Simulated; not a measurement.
# Mg2Ge (Fm-3m): zone-centre modes under pressure, part 2 of 2

Wanted: Grüneisen parameters and pressure coefficients of the modes of Mg2Ge (Fm-3m).

DFT PBEsol, scalar-relativistic, plane waves, PAW; PAW set soft_1.

So far. Step 3 (Tight relaxation): The forces vanish by symmetry and the pressure is 0.005 GPa, within the tolerances set. The cell now holds 21.48 Å³/atom.

The database entry behind the starting cell differs from later determinations by our own check (0.1 to 0.3 % short, probably kX units), so it need not match the best structure at ambient conditions.

## (4) Modes at rest

Phonons follow from the second derivative of the energy, found here by linear response.

The modes at rest are the reference of the series.

input.yaml reads:

```yaml
crystal:
  lattice:
    - [0.0, 3.1819484385, 3.1819484385]
    - [3.1819484385, 0.0, 3.1819484385]
    - [3.1819484385, 3.1819484385, 0.0]
  atoms:
    - { symbol: Mg, position: [0.25, 0.25, 0.25] }
    - { symbol: Mg, position: [0.75, 0.75, 0.75] }
    - { symbol: Ge, position: [0.0, 0.0, 0.0] }
kpoints:
  mp_grid: { grid: [12, 12, 12] }
hamiltonian:
  xc: pbesol
  pseudopotentials: { kind: paw, paw: { folder: soft_1 }, xc_functional: pbe }
scf:
  occupations: { method: gaussian, width: 0.01 }
output:
  eigenvalues: true
phonons:
  method: dfpt
```

On the command line:

```
$ dft run input.yaml --threads 4 --pin off --max-ram 10240MiB --backend cpu --events-out ev --progress --plain --runs-dir out
```

Numbers of over 12 decimals in the logs are rounded to 6 here.

The log of the run:

```text
zone centre: on kpoints.mp_grid the ground state, and the responses unless they are solved on pairs of k-points, stand on 163 of the mesh's 1728 k-points, reduced under 8 symmetry operations, with k and −k counted as one. Each operation leaves every solved displacement unchanged or reverses it
[...]
Crystal: 3 atoms, lattice volume = 64.433 Å³
Basis set: ecut = 420 eV, 1243 PW (Γ), exchange–correlation on 64×64×64 points (8 copies of the dense FFT grid, shifted against one another)
Bands: 21, of which v1, the nominal top of the filled ones, is band 17 counted from 1 (16 counted from 0)
Symmetry: 48 space group operations
k-points: 163 of 1728 (irreducible under 8 space group operations, time reversal used)
[...]
SCF iter   1: F=—  HF=-8078.548811 eV  |F-HF|=—  |Δ(HF+E_count)|=         —  Δρ=3.26e-2  dr2=5.54e-1  ethr=3.10e-3  ⟨swp⟩=6.1  Hψ=15462  notcnv=0
[...]
SCF iter   9: F=-8078.463689 eV  HF=-8078.463689 eV  |F-HF|=0.00e0  |Δ(HF+E_count)|=  8.19e-12  Δρ=2.18e-8  dr2=1.07e-13  ethr=1.00e-12  ⟨swp⟩=5.2  Hψ=13899  notcnv=0
the search or the solves at the SCF's close seem to have found levels that the self-consistency loop had missed (the run counts 2). By its estimate they hold under 1e-12 electrons; where the run keeps them, the occupations were computed again with them
SCF 1 converged in 9 iterations: F = -8078.463689 eV  dr2 = 1.07e-13
[...]
DFPT response loops at Γ: preconditioner auto → Resta (q_TF=auto, 2.453 Å⁻¹)  ε∞=27.0 (no band partly filled); β = 1.00, the filter's whole step (`scf.mixing.beta` (0.50) is not read by the response loops at its default; to damp them type it under 1.00, their step now; it binds the ground state too); Broyden in place of MSR1
SCF converged after 9 iterations
Free energy (F): -8078.463689 eV
[...]
Internal energy: -8078.463689 eV  (E = F + TS)
E sigma→0 (E₀):  -8078.463689 eV
Fermi energy:    6.899448 eV
[...]
--- Band table (eV; the first three rows and the last of 163) ---
  k-point 0: bands = [... 13 lower, -2.9327, 6.8582, 6.8582, 6.8582, 7.8925, 9.6980, 9.6980, 9.6980]
  k-point 1: bands = [... 13 lower, -2.8739, 6.0739, 6.7823, 6.7823, 8.3838, 9.8366, 9.8366, 9.8598]
  k-point 2: bands = [... 13 lower, -2.7023, 4.9296, 6.6061, 6.6061, 8.4873, 10.1046, 10.1046, 10.6333]
  k-point 162: bands = [... 13 lower, -1.1870, 3.1719, 3.1719, 4.1244, 9.5963, 10.5904, 10.6732, 10.6732]
--- Phonons (Γ-DFPT): 2 representative perturbations + reference, on 163 of 1728 k-points (Σ response iterations 6) ---
  k mesh reduced under 8 symmetry operations, with k and −k counted as one. Each operation leaves every solved displacement unchanged or reverses it
  ASR residual: 2.300e-5 → 0.000e0 eV/Å²; symmetrization residual: 4.845e-7 eV/Å²
  ASR residual per site (eV/Å²): 2.30e-5 2.30e-5 7.03e-7
  Γ frequencies (cm⁻¹): 0.00 0.00 0.00 215.80 215.80 215.80 255.43 255.43 255.43
  non-analytic LO–TO correction: not included (Born effective charges unavailable; polar crystals: no LO–TO splitting at Γ)
```

Elapsed: 16 s, on 4 threads of Arm Neoverse V1, shared host; peak memory 0.85 GiB.

Numbers from this step:

```yaml
sum_rule_residual_before_enforcement: 2.30e-5 eV/Å²
point_group: m-3m
highest_optical_mode_at_the_zone_centre_no_lo_to_term: 255.4 cm⁻¹
lowest_optical_zone_centre_mode: 215.8 cm⁻¹
```

Without the LO-TO term. Patterns of degenerate modes are one choice out of their space. The modes at Γ (shares of kinetic energy by element, %):

| mode | frequency (cm⁻¹) | symmetry | Mg % | Ge % |
| --- | --- | --- | --- | --- |
| 1 | 0.0 | acoustic | 40 | 60 |
| 2 | 0.0 | acoustic | 40 | 60 |
| 3 | 0.0 | acoustic | 40 | 60 |
| 4 | 215.8 | T1u | 60 | 40 |
| 5 | 215.8 | T1u | 60 | 40 |
| 6 | 215.8 | T1u | 60 | 40 |
| 7 | 255.4 | T2g | 100 | 0 |
| 8 | 255.4 | T2g | 100 | 0 |
| 9 | 255.4 | T2g | 100 | 0 |

Displacements in mode 6 (215.8 cm⁻¹), the largest set to 1:
```
Mg1  0.00  0.34 -1.00
Mg2  0.00  0.34 -1.00
Ge3  0.00 -0.23  0.67
```

Displacements in mode 9 (255.4 cm⁻¹), the largest set to 1:
```
Mg1  0.00 -0.66  1.00
Mg2  0.00  0.66 -1.00
Ge3  0.00  0.00  0.00
```

Before it was imposed, the acoustic sum rule was missed by 2.3e-5 eV/Å². Small misses are needed for a sound result but don't prove that mesh and cutoff are converged. The lowest optical mode is real, 216 cm⁻¹.

## (5) Ground state of a member: 1.06 times the volume at rest

The cell is set to 1.06 times the volume at rest; symmetry leaves nothing else free, so this is a single point.

input.yaml, the sections that differ from step 4:

```yaml
crystal:
  lattice:
    - [0.0, 3.2443554282, 3.2443554282]
    - [3.2443554282, 0.0, 3.2443554282]
    - [3.2443554282, 3.2443554282, 0.0]
  atoms:
    - { symbol: Mg, position: [0.25, 0.25, 0.25] }
    - { symbol: Mg, position: [0.75, 0.75, 0.75] }
    - { symbol: Ge, position: [0.0, 0.0, 0.0] }
output:
  forces: true
  stress: true
  eigenvalues: true
# kpoints, hamiltonian, scf: as in step 4
# phonons: removed
```

The log of the run:

```text
[...]
Crystal: 3 atoms, lattice volume = 68.299 Å³
Basis set: ecut = 420 eV, 1363 PW (Γ), exchange–correlation on 64×64×64 points (8 copies of the dense FFT grid, shifted against one another)
Bands: 21, of which v1, the nominal top of the filled ones, is band 17 counted from 1 (16 counted from 0)
Symmetry: 48 space group operations
[...]
k-points: 72 of 1728
[...]
SCF iter   1: F=—  HF=-8078.508931 eV  |F-HF|=—  |Δ(HF+E_count)|=         —  Δρ=3.13e-2  dr2=5.40e-1  ethr=3.10e-3  ⟨swp⟩=6.1  Hψ=6786  notcnv=0
[...]
SCF iter   7: F=-8078.429387 eV  HF=-8078.429387 eV  |F-HF|=1.19e-9  |Δ(HF+E_count)|=   4.51e-8  Δρ=2.33e-6  dr2=1.55e-9  ethr=1.36e-10  ⟨swp⟩=4.2  Hψ=4991  notcnv=0
SCF 1 converged in 7 iterations: F = -8078.429387 eV  dr2 = 1.55e-9
[...]
SCF converged after 7 iterations
Free energy (F): -8078.429387 eV
[...]
Internal energy: -8078.429387 eV  (E = F + TS)
E sigma→0 (E₀):  -8078.429387 eV
Fermi energy:    6.391214 eV
[...]
--- Stress (GPa, compression-positive) ---
       -2.708038       0.000000       0.000000
        0.000000      -2.708038       0.000000
       -0.000000       0.000000      -2.708038
  P = ⅓ Tr σ = -2.7080 GPa (-27.080 kbar)
--- Band table (eV; the first three rows and the last of 72) ---
  k-point 0: bands = [... 13 lower, -3.2198, 6.3247, 6.3247, 6.3247, 7.0420, 9.0465, 9.0465, 9.0465]
  k-point 1: bands = [... 13 lower, -3.1648, 5.5113, 6.2511, 6.2511, 7.5837, 9.1683, 9.1797, 9.1797]
  k-point 2: bands = [... 13 lower, -3.0047, 4.4118, 6.0799, 6.0799, 7.7143, 9.4412, 9.4412, 9.8461]
  k-point 71: bands = [... 13 lower, -1.6201, 2.7540, 2.7540, 3.7222, 9.0227, 9.8737, 9.9323, 9.9323]
```

Elapsed: 1.9 s, on 4 threads; peak memory 0.39 GiB.

This step gave:

* pressure: -2.708 GPa
* gap on the k-mesh: 0.1330 eV
* volume per atom: 22.77 Å³

The forces vanish by symmetry, at a pressure of -2.71 GPa.

## (6) Zone-centre modes of the member: 1.06 times the volume at rest

The zone-centre modes follow for 1.06 times the volume at rest.

input.yaml: that of step 5 with these lines changed.

```diff
@@ -17,4 +17,4 @@
 output:
-  forces: true
-  stress: true
   eigenvalues: true
+phonons:
+  method: dfpt
```

The log of the run:

```text
[...]
Crystal: 3 atoms, lattice volume = 68.299 Å³
Basis set: ecut = 420 eV, 1363 PW (Γ), exchange–correlation on 64×64×64 points (8 copies of the dense FFT grid, shifted against one another)
Bands: 21, of which v1, the nominal top of the filled ones, is band 17 counted from 1 (16 counted from 0)
Symmetry: 48 space group operations
k-points: 163 of 1728 (irreducible under 8 space group operations, time reversal used)
[...]
SCF iter   1: F=—  HF=-8078.508887 eV  |F-HF|=—  |Δ(HF+E_count)|=         —  Δρ=3.13e-2  dr2=5.41e-1  ethr=3.10e-3  ⟨swp⟩=6.1  Hψ=15366  notcnv=0
[...]
SCF iter   9: F=-8078.429387 eV  HF=-8078.429387 eV  |F-HF|=0.00e0  |Δ(HF+E_count)|=  1.82e-12  Δρ=1.54e-8  dr2=8.10e-14  ethr=1.00e-12  ⟨swp⟩=5.5  Hψ=13983  notcnv=0
SCF 1 converged in 9 iterations: F = -8078.429387 eV  dr2 = 8.10e-14
[...]
SCF converged after 9 iterations
Free energy (F): -8078.429387 eV
[...]
Internal energy: -8078.429387 eV  (E = F + TS)
E sigma→0 (E₀):  -8078.429387 eV
Fermi energy:    6.391215 eV
[...]
--- Band table (eV; the first three rows and the last of 163) ---
  k-point 0: bands = [... 13 lower, -3.2198, 6.3247, 6.3247, 6.3247, 7.0420, 9.0465, 9.0465, 9.0465]
  k-point 1: bands = [... 13 lower, -3.1648, 5.5113, 6.2511, 6.2511, 7.5838, 9.1683, 9.1797, 9.1797]
  k-point 2: bands = [... 13 lower, -3.0047, 4.4118, 6.0799, 6.0799, 7.7143, 9.4412, 9.4412, 9.8461]
  k-point 162: bands = [... 13 lower, -1.6202, 2.7540, 2.7540, 3.7222, 9.0227, 9.8737, 9.9323, 9.9323]
[...]
ASR residual: 1.033e-5 → 0.000e0 eV/Å²; symmetrization residual: 2.628e-6 eV/Å²
  ASR residual per site (eV/Å²): 1.03e-5 1.03e-5 3.32e-6
  Γ frequencies (cm⁻¹): 0.00 0.00 0.00 193.51 193.51 193.51 236.33 236.33 236.33
[...]
```

Elapsed: 17 s, on 4 threads; peak memory 0.88 GiB.

This step gave:

- sum-rule residual before enforcement: 1.03e-5 eV/Å²
- highest optical mode at the zone centre (no LO-TO term): 236.3 cm⁻¹
- lowest optical zone-centre mode: 193.5 cm⁻¹

Without the LO-TO term. Patterns of degenerate modes are one choice out of their space. The modes at Γ (shares of kinetic energy by element, %):

| mode | frequency (cm⁻¹) | symmetry | Mg % | Ge % |
| --- | --- | --- | --- | --- |
| 1 | 0.0 | acoustic | 40 | 60 |
| 2 | 0.0 | acoustic | 40 | 60 |
| 3 | 0.0 | acoustic | 40 | 60 |
| 4 | 193.5 | T1u | 60 | 40 |
| 5 | 193.5 | T1u | 60 | 40 |
| 6 | 193.5 | T1u | 60 | 40 |
| 7 | 236.3 | T2g | 100 | 0 |
| 8 | 236.3 | T2g | 100 | 0 |
| 9 | 236.3 | T2g | 100 | 0 |

Without the LO-TO term the lowest optical mode is real, 194 cm⁻¹, and the highest lies at 236.3 cm⁻¹.

For the highest optical mode at the zone centre (no LO-TO term), step 4 gave 255 cm⁻¹; this run, with volume ratio 1.06, gives 236 cm⁻¹ (-7 %).

## (7) Ground state of a member: 0.9 times the volume at rest

The cell is set to 0.9 times the volume at rest; symmetry leaves nothing else free, so this is a single point.

input.yaml, the sections that differ from step 6:

```yaml
crystal:
  lattice:
    - [0.0, 3.0721374397, 3.0721374397]
    - [3.0721374397, 0.0, 3.0721374397]
    - [3.0721374397, 3.0721374397, 0.0]
  atoms:
    - { symbol: Mg, position: [0.25, 0.25, 0.25] }
    - { symbol: Mg, position: [0.75, 0.75, 0.75] }
    - { symbol: Ge, position: [0.0, 0.0, 0.0] }
output:
  forces: true
  stress: true
  eigenvalues: true
# kpoints, hamiltonian, scf: as in step 6
# phonons: removed
```

The log of the run:

```text
[...]
Crystal: 3 atoms, lattice volume = 57.990 Å³
Basis set: ecut = 420 eV, 1139 PW (Γ), exchange–correlation on 60×60×60 points (8 copies of the dense FFT grid, shifted against one another)
Bands: 21, of which v1, the nominal top of the filled ones, is band 17 counted from 1 (16 counted from 0)
Symmetry: 48 space group operations
[...]
k-points: 72 of 1728
[...]
--- Band table (eV; the first three rows and the last of 72) ---
  k-point 0: bands = [... 13 lower, -2.3733, 7.8958, 7.8958, 7.8958, 9.5373, 10.9713, 10.9713, 10.9713]
  k-point 1: bands = [... 13 lower, -2.3074, 7.1433, 7.8166, 7.8166, 9.9505, 11.1197, 11.1197, 11.2085]
  k-point 2: bands = [... 13 lower, -2.1142, 5.9265, 7.6323, 7.6323, 9.9856, 11.3977, 11.3977, 12.1587]
  k-point 71: bands = [... 13 lower, -0.3464, 3.9937, 3.9937, 4.9156, 10.7076, 11.9671, 12.1020, 12.1020]
[key lines of the parts left out:]
SCF converged after 7 iterations
Free energy (F): -8078.337155 eV
Fermi energy:    7.885715 eV
P = ⅓ Tr σ = 6.8706 GPa (68.706 kbar)
```

The job ended after 1.3 s (4 threads; peak memory 0.38 GiB; 4.3 s of CPU time).

This step gave:

| Property | Result |
| --- | --- |
| pressure | 6.871 GPa |
| volume per atom | 19.33 Å³ |
| gap on the k-mesh | 0 eV |

The forces vanish by symmetry, at a pressure of 6.87 GPa.

## (8) Zone-centre modes of the member: 0.9 times the volume at rest

The zone-centre modes follow for 0.9 times the volume at rest.

input.yaml: that of step 7 with these lines changed.

```diff
@@ -17,4 +17,4 @@
 output:
-  forces: true
-  stress: true
   eigenvalues: true
+phonons:
+  method: dfpt
```

The log of the run:

```text
[...]
Crystal: 3 atoms, lattice volume = 57.990 Å³
Basis set: ecut = 420 eV, 1139 PW (Γ), exchange–correlation on 60×60×60 points (8 copies of the dense FFT grid, shifted against one another)
Bands: 21, of which v1, the nominal top of the filled ones, is band 17 counted from 1 (16 counted from 0)
Symmetry: 48 space group operations
k-points: 163 of 1728 (irreducible under 8 space group operations, time reversal used)
[...]
k-point 2: bands = [... 13 lower, -2.1142, 5.9265, 7.6323, 7.6323, 9.9856, 11.3977, 11.3977, 12.1587]
  k-point 162: bands = [... 13 lower, -0.3464, 3.9937, 3.9937, 4.9156, 10.7076, 11.9672, 12.1021, 12.1021]
[...]
ASR residual: 1.698e-5 → 0.000e0 eV/Å²; symmetrization residual: 1.872e-6 eV/Å²
  ASR residual per site (eV/Å²): 1.70e-5 1.70e-5 2.90e-6
  Γ frequencies (cm⁻¹): 0.00 0.00 0.00 257.68 257.68 257.68 290.66 290.66 290.66
[...]
[key lines of the parts left out:]
SCF converged after 9 iterations
Free energy (F): -8078.337155 eV
Fermi energy:    7.885716 eV
```

Run time: 14 s. Hardware: 4 threads; peak memory 0.8 GiB; 51 s of CPU time.

Numbers from this step:

```
sum-rule residual before enforcement                    : 1.70e-5 eV/Å²
highest optical mode at the zone centre (no LO-TO term) : 290.7 cm⁻¹
lowest optical zone-centre mode                         : 257.7 cm⁻¹
```

Without the LO-TO term. Patterns of degenerate modes are one choice out of their space. Modes at Γ, with each element's share of the kinetic energy:

| mode | frequency (cm⁻¹) | symmetry | Mg % | Ge % |
| --- | --- | --- | --- | --- |
| 1 | 0.0 | acoustic | 40 | 60 |
| 2 | 0.0 | acoustic | 40 | 60 |
| 3 | 0.0 | acoustic | 40 | 60 |
| 4 | 257.7 | T1u | 60 | 40 |
| 5 | 257.7 | T1u | 60 | 40 |
| 6 | 257.7 | T1u | 60 | 40 |
| 7 | 290.7 | T2g | 100 | 0 |
| 8 | 290.7 | T2g | 100 | 0 |
| 9 | 290.7 | T2g | 100 | 0 |

Displacements in mode 5 (257.7 cm⁻¹), the largest set to 1:
```
Mg1  0.00  0.23 -1.00
Mg2  0.00  0.23 -1.00
Ge3  0.00 -0.15  0.67
```

Displacements in mode 9 (290.7 cm⁻¹), the largest set to 1:
```
Mg1  0.00  1.00 -0.74
Mg2  0.00 -1.00  0.74
Ge3  0.00  0.00  0.00
```

The lowest optical mode is real, 258 cm⁻¹, and the highest lies at 290.7 cm⁻¹.

For the highest optical mode at the zone centre (no LO-TO term), step 4 gave 255 cm⁻¹; this run, with volume ratio 0.9, gives 291 cm⁻¹ (+14 %).

## (9) The series together

The members are set side by side, also those not shown above.

Each row is one cell with its response, relaxed at fixed volume as far as symmetry leaves anything free; energies are extrapolated to zero smearing, and E0 is that at rest; shape and atoms are relaxed in each cell where symmetry leaves them free; all runs use 12×12×12 k points and Gaussian smearing of 0.01 eV. State of the crystal along the series:

| volume ratio | V (Å³/atom) | pressure (GPa) | E - E0 (meV/atom) | gap on mesh (eV) |
| --- | --- | --- | --- | --- |
| 0.9 | 19.33 | 6.871 | 42.18 | 0 |
| 0.92 | 19.76 | 5.203 | 26.04 | 0.00208 |
| 0.94 | 20.19 | 3.699 | 14.13 | 0.02349 |
| 0.96 | 20.62 | 2.339 | 6.072 | 0.04413 |
| 0.98 | 21.05 | 1.112 | 1.473 | 0.06388 |
| 0.99 | 21.26 | 0.5445 | 0.3655 | 0.07335 |
| 1 | 21.48 | 0.005096 | 0 | 0.08256 |
| 1.02 | 21.91 | -0.994 | 1.348 | 0.1002 |
| 1.04 | 22.34 | -1.895 | 5.243 | 0.1171 |
| 1.06 | 22.77 | -2.708 | 11.43 | 0.133 |

Each mode is tracked from rest by its pattern, and modes that stay within 0.3 cm⁻¹ of each other stand once; shape and atoms are relaxed in each cell where symmetry leaves them free; all runs use 12×12×12 k points and Gaussian smearing of 0.01 eV. Optical modes along the series:

| V (Å³/atom) | mode 4 T1u (cm⁻¹) | mode 7 T2g (cm⁻¹) |
| --- | --- | --- |
| 19.33 | 257.7 | 290.7 |
| 19.76 | 248.7 | 279.5 |
| 20.19 | 240.1 | 275.5 |
| 20.62 | 231.7 | 269.4 |
| 21.05 | 223.7 | 262.3 |
| 21.26 | 219.7 | 258.8 |
| 21.48 | 215.8 | 255.4 |
| 21.91 | 208.2 | 248.8 |
| 22.34 | 200.8 | 242.5 |
| 22.77 | 193.5 | 236.3 |

From cubic fits (parabolas where under five rows exist) of ln ω and P against ln V through the rows within about 4 % of rest: γ = −d ln ω / d ln V and dω/dP = γ ω / B. Slopes at rest:

| mode | fitted frequency at rest (cm⁻¹) | Grüneisen parameter γ | dω/dP (cm⁻¹/GPa) |
| --- | --- | --- | --- |
| mode 4 T1u | 215.8 | 1.79 | 7.36 |
| mode 7 T2g | 255.4 | 1.32 | 6.4 |

## (10) Results

```json
{"members": "10", "highest optical mode at the zone centre (no LO-TO term), at rest": "255.4 cm⁻¹", "bulk modulus at rest": "52.6 GPa", "mode 4 T1u, γ": "1.79", "mode 7 T2g, γ": "1.32"}
```

The series spans -2.7 to 6.9 GPa, and the slope at rest gives a bulk modulus of 53 GPa. Among the modes in the table of slopes γ runs from 1.32 (mode 7 T2g) to 1.79 (mode 4 T1u). One k mesh and one cutoff serve the ground states and modes of all volumes. These are harmonic frequencies at zero temperature: anharmonic shifts, linewidths and thermal expansion are left out. With no gap, or one that is small against the smearing, the frequencies hang on the k mesh and the smearing, most of all near Kohn anomalies. The PAW files were made for PBE; the program adapts parts of them to the functional of the run, but their partial waves stay those of PBE, an approximation that was not tested in this session. Only the zone centre was solved, so an instability at another wavevector cannot show here.

[Logs are printed without paths, hosts, clocks, repeated set-up lines and the standing remarks that a program may print on its own settings, such as how far it seeks lower states.]

[Hosts, paths, dates, database ids (printed as entryN), source tags and the programs' standing remarks are cut or masked in the printed files.]
